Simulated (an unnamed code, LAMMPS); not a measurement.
# Site preference of a vacancy of B in glassy 62SiO2-21B2O3-8Na2O-8MgO (mol %) (80 atoms)

Aim: make a vacancy of B at several sites of glassy 62SiO2-21B2O3-8Na2O-8MgO (mol %) (80 atoms), relax each, and compare their energies.

Program: the unnamed code. Level of theory: Kohn-Sham DFT, PBEsol, PAW (set soft_2), plane waves. Results are calculated unless marked as measured.

## 1. Set-up

The cell holds 80 atoms: 15 Si, 10 B, 4 Na, 2 Mg and 49 O. Its edges and angles: a = 9.886 Å, b = 9.886 Å, c = 9.886 Å, α = 90.0°, β = 90.0°, γ = 90.0°. 80 atoms (15 Si, 10 B, 4 Na, 2 Mg, 49 O) placed at random at 2.23 g/cm³, melted at 3000 K for 20 ps at fixed volume with the Buckingham and Coulomb pair potential of Guillot and Sator (Geochim. Cosmochim. Acta 71, 1249 (2007)) with the boron terms of Wang et al. (J. Non-Cryst. Solids 498, 294 (2018)). Quenched from 3000 K to 300 K at 50 K/ps and fixed volume, held 10 ps at zero pressure, then minimised at fixed cell.

What the set-up can't give: The quench rate of 50 K/ps is many orders above laboratory rates, so the cell is likely richer in defects and strain than a real sample. The starting topology of bonds comes from the classical model, and needn't be the one that DFT or experiment would give. Only the Γ point is sampled, in a cell whose shortest periodic width is 10 Å.

## 2. Single point at the start

The forces at the start show how far the geometry lies from a minimum of this functional.

The input, input.yaml:

```yaml
crystal:
  lattice:
    - [9.88574, 0.0, 0.0]
    - [0.0, 9.88574, 0.0]
    - [0.0, 0.0, 9.88574]
  atoms:
    - { symbol: Si, position: [0.98416, 0.90875, 0.30052] }
    - { symbol: Si, position: [0.43066, 0.71855, 0.52849] }
    - { symbol: Si, position: [0.46918, 0.99091, 0.34682] }
    - { symbol: Si, position: [0.62842, 0.25961, 0.35708] }
    - { symbol: Si, position: [0.30884, 0.95336, 0.77471] }
    - { symbol: Si, position: [0.79106, 0.1841, 0.09315] }
    - { symbol: Si, position: [0.0865, 0.31308, 0.10906] }
    - { symbol: Si, position: [0.31208, 0.69926, 0.97593] }
    - { symbol: Si, position: [0.17013, 0.2032, 0.83595] }
    - { symbol: Si, position: [0.55879, 0.76992, 0.15721] }
    - { symbol: Si, position: [0.13447, 0.81218, 0.56058] }
    - { symbol: Si, position: [0.38457, 0.45, 0.37108] }
    - { symbol: Si, position: [0.22315, 0.20113, 0.39066] }
    - { symbol: Si, position: [0.70906, 0.38904, 0.8685] }
    - { symbol: Si, position: [0.01351, 0.54976, 0.53373] }
    - { symbol: B, position: [0.1295, 0.52819, 0.26115] }
    - { symbol: B, position: [0.42531, 0.48762, 0.79907] }
    - { symbol: B, position: [0.95721, 0.11274, 0.48967] }
    - { symbol: B, position: [0.79962, 0.34623, 0.57248] }
    - { symbol: B, position: [0.61676, 0.77231, 0.75365] }
    - { symbol: B, position: [0.25437, 0.38192, 0.61494] }
    - { symbol: B, position: [0.02961, 0.77181, 0.05359] }
    - { symbol: B, position: [0.78177, 0.6441, 0.00024] }
    - { symbol: B, position: [0.74248, 0.76234, 0.37856] }
    - { symbol: B, position: [0.96998, 0.01962, 0.73992] }
    - { symbol: Na, position: [0.65337, 0.5522, 0.59172] }
    - { symbol: Na, position: [0.50471, 0.23596, 0.6686] }
    - { symbol: Na, position: [0.51952, 0.06237, 0.97529] }
    - { symbol: Na, position: [0.67318, 0.03478, 0.61009] }
    - { symbol: Mg, position: [0.85251, 0.80583, 0.66746] }
    - { symbol: Mg, position: [0.77873, 0.88103, 0.95103] }
    - { symbol: O, position: [0.29362, 0.33901, 0.46894] }
    - { symbol: O, position: [0.7659, 0.02289, 0.08698] }
    - { symbol: O, position: [0.45718, 0.57657, 0.44598] }
    - { symbol: O, position: [0.66805, 0.33519, 0.4985] }
    - { symbol: O, position: [0.77274, 0.35016, 0.71956] }
    - { symbol: O, position: [0.4514, 0.85425, 0.43671] }
    - { symbol: O, position: [0.17226, 0.91221, 0.68705] }
    - { symbol: O, position: [0.16716, 0.30357, 0.96586] }
    - { symbol: O, position: [0.72276, 0.78882, 0.51455] }
    - { symbol: O, position: [0.2691, 0.07678, 0.87829] }
    - { symbol: O, position: [0.64057, 0.7185, 0.29195] }
    - { symbol: O, position: [0.41506, 0.70795, 0.1057] }
    - { symbol: O, position: [0.0998, 0.14931, 0.48224] }
    - { symbol: O, position: [0.86976, 0.47213, 0.53611] }
    - { symbol: O, position: [0.1054, 0.87028, 0.4092] }
    - { symbol: O, position: [0.36902, 0.45767, 0.67267] }
    - { symbol: O, position: [0.86726, 0.79395, 0.32288] }
    - { symbol: O, position: [0.62854, 0.89999, 0.81093] }
    - { symbol: O, position: [0.6687, 0.7233, 0.03876] }
    - { symbol: O, position: [0.92167, 0.05012, 0.35966] }
    - { symbol: O, position: [0.90585, 0.71228, 0.01721] }
    - { symbol: O, position: [0.16615, 0.25461, 0.24404] }
    - { symbol: O, position: [0.50936, 0.7261, 0.67445] }
    - { symbol: O, position: [0.06089, 0.47031, 0.1532] }
    - { symbol: O, position: [0.9247, 0.91542, 0.82209] }
    - { symbol: O, position: [0.72919, 0.25475, 0.22916] }
    - { symbol: O, position: [0.71104, 0.25114, 0.96173] }
    - { symbol: O, position: [0.93631, 0.00868, 0.60186] }
    - { symbol: O, position: [0.26944, 0.51283, 0.27179] }
    - { symbol: O, position: [0.0316, 0.88077, 0.1444] }
    - { symbol: O, position: [0.1532, 0.7158, 0.01567] }
    - { symbol: O, position: [0.41366, 0.01449, 0.66655] }
    - { symbol: O, position: [0.77179, 0.50766, 0.96692] }
    - { symbol: O, position: [0.01052, 0.70522, 0.59621] }
    - { symbol: O, position: [0.06063, 0.57011, 0.37597] }
    - { symbol: O, position: [0.87632, 0.22898, 0.52706] }
    - { symbol: O, position: [0.94921, 0.22704, 0.0861] }
    - { symbol: O, position: [0.58498, 0.10208, 0.39083] }
    - { symbol: O, position: [0.72843, 0.68867, 0.77574] }
    - { symbol: O, position: [0.0257, 0.1359, 0.79544] }
    - { symbol: O, position: [0.34525, 0.82832, 0.876] }
    - { symbol: O, position: [0.268, 0.7165, 0.55431] }
    - { symbol: O, position: [0.33267, 0.08379, 0.35553] }
    - { symbol: O, position: [0.13234, 0.46041, 0.60386] }
    - { symbol: O, position: [0.55121, 0.43311, 0.83246] }
    - { symbol: O, position: [0.51449, 0.92748, 0.19797] }
    - { symbol: O, position: [0.35296, 0.56425, 0.8915] }
    - { symbol: O, position: [0.49259, 0.34417, 0.30717] }
    - { symbol: O, position: [0.23781, 0.26536, 0.7004] }
kpoints:
  mp_grid: { grid: [1, 1, 1] }
hamiltonian:
  xc: pbesol
scf:
  occupations: { method: fixed }
output:
  forces: true
```

On the command line:

```
$ dft run input.yaml --threads 4 --pin off --max-ram 8192MiB --backend cpu --events-out ev --progress --plain --runs-dir out
```

Numbers of over 12 decimals in the logs are rounded to 6 here.

What it wrote:

```text
[...]
Pseudopotentials: kind: paw
Pseudopotential: Si, paw, valence charge 4, recommended cutoff 420 eV (normal), Si.paw
Pseudopotential: B, paw, valence charge 3, recommended cutoff 420 eV (normal), B.paw
Pseudopotential: Na, paw, valence charge 9, recommended cutoff 420 eV (normal), Na.paw
Pseudopotential: Mg, paw, valence charge 10, recommended cutoff 420 eV (normal), Mg.paw
Pseudopotential: O, paw, valence charge 6, recommended cutoff 420 eV (normal), O.paw
[... 3 lines on functional and potentials left out ...]
Crystal: 80 atoms, lattice volume = 966.112 Å³
Basis set: ecut = 420 eV, 18853 PW (Γ), exchange–correlation on 144×144×144 points (8 copies of the dense FFT grid, shifted against one another)
Bands: 300, of which v1, the nominal top of the filled ones, is band 220 counted from 1 (219 counted from 0)
Symmetry: 1 space group operations
Space group: P1 (ITA 1), of the structure as read, at distance tolerance 9.9e-5 Å
k-points: 1
[... 16 lines on functional and potentials left out ...]
Initial density: superposition of atomic densities (neutral atoms: chi_scale 0, normalization atom), corrected by the library's trained network
Initial wavefunctions: pseudopotential atomic-orbital guess
[...]
SCF iter   1: F=—  HF=-48132.917849 eV  |F-HF|=—  |Δ(HF+E_count)|=         —  Δρ=1.18e-2  dr2=1.07e0  ethr=1.77e-3  ⟨swp⟩=5.0  Hψ=1058  notcnv=0  defer=78
preconditioner: auto → Resta (q_TF=auto, 2.393 Å⁻¹)  ε∞=3.0  [insulator: Δε(μ)=3.212 eV  Ē_g=17.026 eV  n_scr=250 (ndim 8)  ℏωp=24.4 eV  f_vac=0.154  ε∞_Penn≈3.0]
SCF iter   2: F=—  HF=-48132.613688 eV  |F-HF|=—  |Δ(HF+E_count)|=   3.04e-1  Δρ=2.08e-3  dr2=3.78e-2  ethr=2.43e-4  ⟨swp⟩=2.0  Hψ=457  notcnv=0  defer=78
SCF iter   3: F=—  HF=-48132.609828 eV  |F-HF|=—  |Δ(HF+E_count)|=   3.86e-3  Δρ=1.00e-3  dr2=1.20e-2  ethr=8.58e-6  ⟨swp⟩=3.0  Hψ=423  notcnv=0  defer=64
automatic band count: iteration 3 solves 286 bands in place of 300: the levels show a gap, and the empty bands left out lie too high to hold charge; the band table lists the bands solved (type scf.n_extra_bands for more)
SCF iter   4: F=—  HF=-48132.609214 eV  |F-HF|=—  |Δ(HF+E_count)|=   6.14e-4  Δρ=4.91e-4  dr2=2.23e-3  ethr=2.73e-6  ⟨swp⟩=2.0  Hψ=378  notcnv=0  defer=64
SCF iter   5: F=—  HF=-48132.608913 eV  |F-HF|=—  |Δ(HF+E_count)|=   3.01e-4  Δρ=1.53e-4  dr2=2.50e-4  ethr=5.07e-7  ⟨swp⟩=2.0  Hψ=424  notcnv=0  defer=64
[...]
SCF iter   9: F=—  HF=-48132.610320 eV  |F-HF|=—  |Δ(HF+E_count)|=   8.13e-7  Δρ=4.86e-6  dr2=2.19e-7  ethr=2.27e-11  ⟨swp⟩=5.0  Hψ=959  notcnv=0
SCF iter  10: F=-48132.610320 eV  HF=-48132.610320 eV  |F-HF|=2.46e-8  |Δ(HF+E_count)|=   1.13e-7  Δρ=1.37e-6  dr2=2.20e-8  ethr=2.27e-11  ⟨swp⟩=4.0  Hψ=870  notcnv=0
SCF 1 converged in 10 iterations: F = -48132.610320 eV  dr2 = 2.20e-8
[...]
SCF converged after 10 iterations
Free energy (F): -48132.610320 eV
Harris-Foulkes:  -48132.610320 eV  (|F-HF|=2.46e-8)
Internal energy: -48132.610320 eV  (E = F + TS)
E sigma→0 (E₀):  -48132.610320 eV
Fermi energy:    4.173591 eV
--- Per-component energies (eV) ---
[...]
Σ components = -48132.610320   (vs F -48132.610320, Δ=0.00e0)
--- Forces (eV/Å), atoms counted from 1 ---
  atom   1  Si    -1.47187606    -0.27329954     1.86828856
  atom   2  Si    -1.27754954     1.83697318     0.63505162
  atom   3  Si    -0.53569468    -0.53407199     0.66418898
  atom   4  Si     0.59986418    -0.03316414    -0.49433178
[...]
atom  80  O      0.43377420     0.32243687    -0.08560310
  max |Σ_I F_I| component: 6.23e-5 eV/Å
```

The job ended after 8.1 s (4 threads of Arm Neoverse V1, shared host; peak memory 1.1 GiB).

The r.m.s. force at the start is 0.78 eV/Å.

## 3. Relaxation

With the cell held, the atoms are moved downhill towards a nearby minimum.

The input, input.yaml:

```yaml
crystal:
  lattice:
    - [9.88574, 0.0, 0.0]
    - [0.0, 9.88574, 0.0]
    - [0.0, 0.0, 9.88574]
  atoms:
    [... the 80 atom lines of step 2 ...]
kpoints:
  mp_grid: { grid: [1, 1, 1] }
hamiltonian:
  xc: pbesol
scf:
  occupations: { method: fixed }
output:
  forces: true
relax:
  f_tol: 0.05
  max_steps: 120
```

What it wrote:

```text
[...]
Crystal: 80 atoms, lattice volume = 966.112 Å³
Basis set: ecut = 420 eV, 18853 PW (Γ), exchange–correlation on 144×144×144 points (8 copies of the dense FFT grid, shifted against one another)
Bands: 300, of which v1, the nominal top of the filled ones, is band 220 counted from 1 (219 counted from 0)
Symmetry: 1 space group operations
[...]
k-points: 1
[...]
SCF iter   1: F=—  HF=-48132.917849 eV  |F-HF|=—  |Δ(HF+E_count)|=         —  Δρ=1.18e-2  dr2=1.07e0  ethr=1.77e-3  ⟨swp⟩=5.0  Hψ=1058  notcnv=0  defer=78
[...]
SCF iter   6: F=-48132.610306 eV  HF=-48132.610303 eV  |F-HF|=3.50e-6  |Δ(HF+E_count)|=   5.68e-5  Δρ=5.96e-5  dr2=3.39e-5  ethr=1.42e-8  ⟨swp⟩=3.0  Hψ=1150  notcnv=0
SCF 1 converged in 6 iterations: F = -48132.610306 eV  dr2 = 3.39e-5
[...]
relax step   1: F+E_penalty+E_count = -48132.61030625 eV  Δ(F+E_penalty+E_count) = +0.000e0 eV  max|allowed force component| = 2.781e0 eV/Å  Δτ_max = 0.0000 Å  (6 SCF iters, dr2 threshold 6.25e-5 eV, accepted)
[... from here on, the SCF cycles and remarks between the steps are left out ...]
relax step   2: F+E_penalty+E_count = -48134.37176770 eV  Δ(F+E_penalty+E_count) = -1.761e0 eV  max|allowed force component| = 1.768e0 eV/Å  Δτ_max = 0.1477 Å  (6 SCF iters, dr2 threshold 1.00e-4 eV, accepted)
relax step   3: F+E_penalty+E_count = -48135.29421877 eV  Δ(F+E_penalty+E_count) = -9.225e-1 eV  max|allowed force component| = 8.356e-1 eV/Å  Δτ_max = 0.1900 Å  (7 SCF iters, dr2 threshold 1.00e-4 eV, accepted)
relax step   4: F+E_penalty+E_count = -48135.48319451 eV  Δ(F+E_penalty+E_count) = -1.890e-1 eV  max|allowed force component| = 5.994e-1 eV/Å  Δτ_max = 0.1231 Å  (6 SCF iters, dr2 threshold 1.00e-4 eV, accepted)
relax step   5: F+E_penalty+E_count = -48135.72850907 eV  Δ(F+E_penalty+E_count) = -2.453e-1 eV  max|allowed force component| = 4.630e-1 eV/Å  Δτ_max = 0.2000 Å  (6 SCF iters, dr2 threshold 8.02e-5 eV, accepted)
relax step   6: F+E_penalty+E_count = -48135.85605869 eV  Δ(F+E_penalty+E_count) = -1.275e-1 eV  max|allowed force component| = 4.841e-1 eV/Å  Δτ_max = 0.1734 Å  (6 SCF iters, dr2 threshold 1.00e-4 eV, accepted)
relax step   7: F+E_penalty+E_count = -48136.04870281 eV  Δ(F+E_penalty+E_count) = -1.926e-1 eV  max|allowed force component| = 3.058e-1 eV/Å  Δτ_max = 0.2000 Å  (6 SCF iters, dr2 threshold 1.00e-4 eV, accepted)
relax step   8: F+E_penalty+E_count = -48136.12058730 eV  Δ(F+E_penalty+E_count) = -7.188e-2 eV  max|allowed force component| = 2.704e-1 eV/Å  Δτ_max = 0.1109 Å  (6 SCF iters, dr2 threshold 3.73e-5 eV, accepted)
relax step   9: F+E_penalty+E_count = -48136.15374583 eV  Δ(F+E_penalty+E_count) = -3.316e-2 eV  max|allowed force component| = 6.000e-1 eV/Å  Δτ_max = 0.2000 Å  (7 SCF iters, dr2 threshold 2.92e-5 eV, accepted)
relax step  10: F+E_penalty+E_count = -48136.19644576 eV  Δ(F+E_penalty+E_count) = -4.270e-2 eV  max|allowed force component| = 2.562e-1 eV/Å  Δτ_max = 0.0756 Å  (5 SCF iters, dr2 threshold 1.00e-4 eV, accepted)
relax step  11: F+E_penalty+E_count = -48136.17085879 eV  Δ(F+E_penalty+E_count) = +2.559e-2 eV  max|allowed force component| = 3.022e-1 eV/Å  Δτ_max = 0.2000 Å  (7 SCF iters, dr2 threshold 1.20e-5 eV, rejected (line search))
relax step  12: F+E_penalty+E_count = -48136.21868339 eV  Δ(F+E_penalty+E_count) = -2.224e-2 eV  max|allowed force component| = 8.692e-2 eV/Å  Δτ_max = 0.0604 Å  (9 SCF iters, accepted)
relax step  13: F+E_penalty+E_count = -48136.22139307 eV  Δ(F+E_penalty+E_count) = -2.710e-3 eV  max|allowed force component| = 1.002e-1 eV/Å  Δτ_max = 0.0161 Å  (7 SCF iters, accepted)
relax step  14: F+E_penalty+E_count = -48136.22350900 eV  Δ(F+E_penalty+E_count) = -2.116e-3 eV  max|allowed force component| = 5.649e-2 eV/Å  Δτ_max = 0.0116 Å  (7 SCF iters, accepted)
relax step  15: F+E_penalty+E_count = -48136.22414399 eV  Δ(F+E_penalty+E_count) = -6.350e-4 eV  max|allowed force component| = 7.721e-2 eV/Å  Δτ_max = 0.0418 Å  (8 SCF iters, accepted)
relax step  16: F+E_penalty+E_count = -48136.22707475 eV  Δ(F+E_penalty+E_count) = -2.931e-3 eV  max|allowed force component| = 3.078e-2 eV/Å  Δτ_max = 0.0191 Å  (7 SCF iters, accepted)
SCF converged after 7 iterations
Free energy (F): -48136.227075 eV
[...]
Internal energy: -48136.227075 eV  (E = F + TS)
E sigma→0 (E₀):  -48136.227075 eV
Fermi energy:    3.585527 eV
[...]
--- Forces (eV/Å), atoms counted from 1 ---
  atom   1  Si    -0.00705137    -0.00182573    -0.01803262
  atom   2  Si     0.01436335     0.01698880    -0.00327875
  atom   3  Si     0.00159136    -0.01060411     0.00981923
  atom   4  Si    -0.00879231    -0.01656224     0.00463036
  atom   5  Si    -0.00752840    -0.01792556    -0.00454907
  atom   6  Si     0.00857381    -0.00675620     0.00514624
  atom   7  Si     0.00939071     0.00939442     0.00527131
  atom   8  Si     0.00835609    -0.00724938     0.01571702
  atom   9  Si    -0.00825643     0.01207933     0.00586104
  atom  10  Si     0.00048247     0.00378517     0.00544661
  atom  11  Si     0.00212187     0.00753803    -0.01081130
  atom  12  Si     0.00136350    -0.00454008    -0.00233883
  atom  13  Si    -0.00593231     0.01268579    -0.00475126
  atom  14  Si    -0.00397583    -0.01038753    -0.01493784
[...]
atom  79  O     -0.00269520     0.00030282     0.00430424
  atom  80  O     -0.00282394    -0.00425429    -0.00043390
  max |Σ_I F_I| component: 1.66e-4 eV/Å
--- Relaxed structure (16 steps of the walk, 15 accepted, 0 SCFs on fresh bases) ---
  F+E_penalty+E_count = -48136.22707475 eV   max|allowed force component| = 3.078e-2 eV/Å
  atoms:
    - { symbol: Si, position: [0.983156, 0.903605, 0.310065] }
    - { symbol: Si, position: [0.430331, 0.715255, 0.521458] }
    - { symbol: Si, position: [0.460032, 0.989617, 0.339449] }
    - { symbol: Si, position: [0.623975, 0.261232, 0.357444] }
[...]
- { symbol: O, position: [0.241908, 0.271294, 0.735439] }
```

Elapsed: 95 s, on 4 threads; peak memory 1.1 GiB; 5.9 min of CPU time.

The relaxation converged after 16 steps, 3.62 eV below its start, with a largest force component of 0.031 eV/Å.

## 4. Single point at the relaxed geometry

The electronic structure is read at the final geometry, in a run of its own.

The input, input.yaml:

```yaml
crystal:
  lattice:
    - [9.88574, 0.0, 0.0]
    - [0.0, 9.88574, 0.0]
    - [0.0, 0.0, 9.88574]
  atoms:
    - { symbol: Si, position: [0.98316, 0.9036, 0.31007] }
    - { symbol: Si, position: [0.43033, 0.71525, 0.52146] }
    - { symbol: Si, position: [0.46003, 0.98962, 0.33945] }
    - { symbol: Si, position: [0.62398, 0.26123, 0.35744] }
    - { symbol: Si, position: [0.3115, 0.95761, 0.77918] }
    - { symbol: Si, position: [0.76965, 0.20112, 0.08379] }
    [... 68 atom lines left out ...]
    - { symbol: O, position: [0.12083, 0.45718, 0.6458] }
    - { symbol: O, position: [0.54927, 0.47081, 0.84105] }
    - { symbol: O, position: [0.52027, 0.93019, 0.19523] }
    - { symbol: O, position: [0.33659, 0.57317, 0.89937] }
    - { symbol: O, position: [0.50642, 0.3582, 0.28969] }
    - { symbol: O, position: [0.24191, 0.27129, 0.73544] }
kpoints:
  mp_grid: { grid: [1, 1, 1] }
hamiltonian:
  xc: pbesol
scf:
  occupations: { method: fixed }
output:
  forces: true
  stress: true
  populations: intrinsic
  dos:
    method: { smearing: { sigma: 0.15 } }
    de: 0.1
    projected: { site_lists: { B: [B], Mg: [Mg], Na: [Na], O: [O], Si: [Si] } }
  eigenvalues: true
  write_density: true
  write_potential: true
  volumetric_format: npy
```

What it wrote:

```text
[...]
Crystal: 80 atoms, lattice volume = 966.112 Å³
Basis set: ecut = 420 eV, 18853 PW (Γ), exchange–correlation on 144×144×144 points (8 copies of the dense FFT grid, shifted against one another)
Bands: 300, of which v1, the nominal top of the filled ones, is band 220 counted from 1 (219 counted from 0)
Symmetry: 1 space group operations
[...]
k-points: 1
[...]
SCF iter   1: F=—  HF=-48136.509416 eV  |F-HF|=—  |Δ(HF+E_count)|=         —  Δρ=1.15e-2  dr2=9.93e-1  ethr=1.77e-3  ⟨swp⟩=5.0  Hψ=1146  notcnv=0  defer=78
[...]
SCF iter   9: F=-48136.227071 eV  HF=-48136.227071 eV  |F-HF|=2.99e-8  |Δ(HF+E_count)|=   4.93e-7  Δρ=3.01e-6  dr2=8.43e-8  ethr=2.27e-11  ⟨swp⟩=24.0  Hψ=2841  notcnv=0
SCF 1 converged in 9 iterations: F = -48136.227071 eV  dr2 = 8.43e-8
[...]
SCF converged after 9 iterations
Free energy (F): -48136.227071 eV
[...]
Internal energy: -48136.227071 eV  (E = F + TS)
E sigma→0 (E₀):  -48136.227071 eV
Fermi energy:    3.585562 eV
[...]
--- Forces (eV/Å), atoms counted from 1 ---
  atom   1  Si    -0.00893015     0.00038281    -0.01861602
  atom   2  Si     0.01460088     0.01998592    -0.00475274
  atom   3  Si     0.00366502    -0.01184607     0.00978452
  atom   4  Si    -0.01149418    -0.01500824     0.00604262
  atom   5  Si    -0.00568839    -0.01760357    -0.00281436
  atom   6  Si     0.00689802    -0.00591008     0.00557704
  atom   7  Si     0.00938426     0.01017171     0.00532318
  atom   8  Si     0.00711843    -0.00583927     0.01532747
  atom   9  Si    -0.00935873     0.01190175     0.00639910
  atom  10  Si     0.00168811     0.00365887     0.00553405
  atom  11  Si     0.00328184     0.00641926    -0.01076476
  atom  12  Si     0.00341186    -0.00641619    -0.00396992
  atom  13  Si    -0.00287465     0.01120343    -0.00543709
  atom  14  Si    -0.00217411    -0.01071188    -0.01620572
[...]
atom  79  O     -0.00329177     0.00042450     0.00522853
  atom  80  O     -0.00274261    -0.00216243    -0.00180312
  max |Σ_I F_I| component: 5.19e-5 eV/Å
--- Stress (GPa, compression-positive) ---
        0.399114      -1.498278      -1.441382
       -1.498279      -1.517178      -2.736012
       -1.441383      -2.736015      -1.502050
  P = ⅓ Tr σ = -0.8734 GPa (-8.734 kbar)
--- Band table (eV) ---
[...]
--- intrinsic populations: 80 sites ---
  site symbol       q [e]
     0     Si      2.2902
     1     Si      2.3042
     2     Si      2.2850
[...]
79      O      6.6770
  spilling = 0.000000 (of n_electrons = 440.000000)
```

It took 13 s on 4 threads; peak memory 1.2 GiB.

The run gave:

| Property | Result |
| --- | --- |
| free energy | -48136.2271 eV |
| free energy per atom | -601.7028 eV/atom |
| SCF cycles | 9 |
| pressure | -0.8734 GPa |
| r.m.s. force component | 0.00928 eV/Å |
| longest force | 0.04073 eV/Å |
| Fermi energy | 3.586 eV |
| gap (highest filled to lowest empty level) | 4.035 eV |

[end of part 1 of 3]

[Logs are printed without paths, hosts, clocks, repeated set-up lines and the standing remarks that a program may print on its own settings, such as how far it seeks lower states.]

[Hosts, paths, dates, database ids (printed as entryN), source tags and the programs' standing remarks are cut or masked in the printed files.]
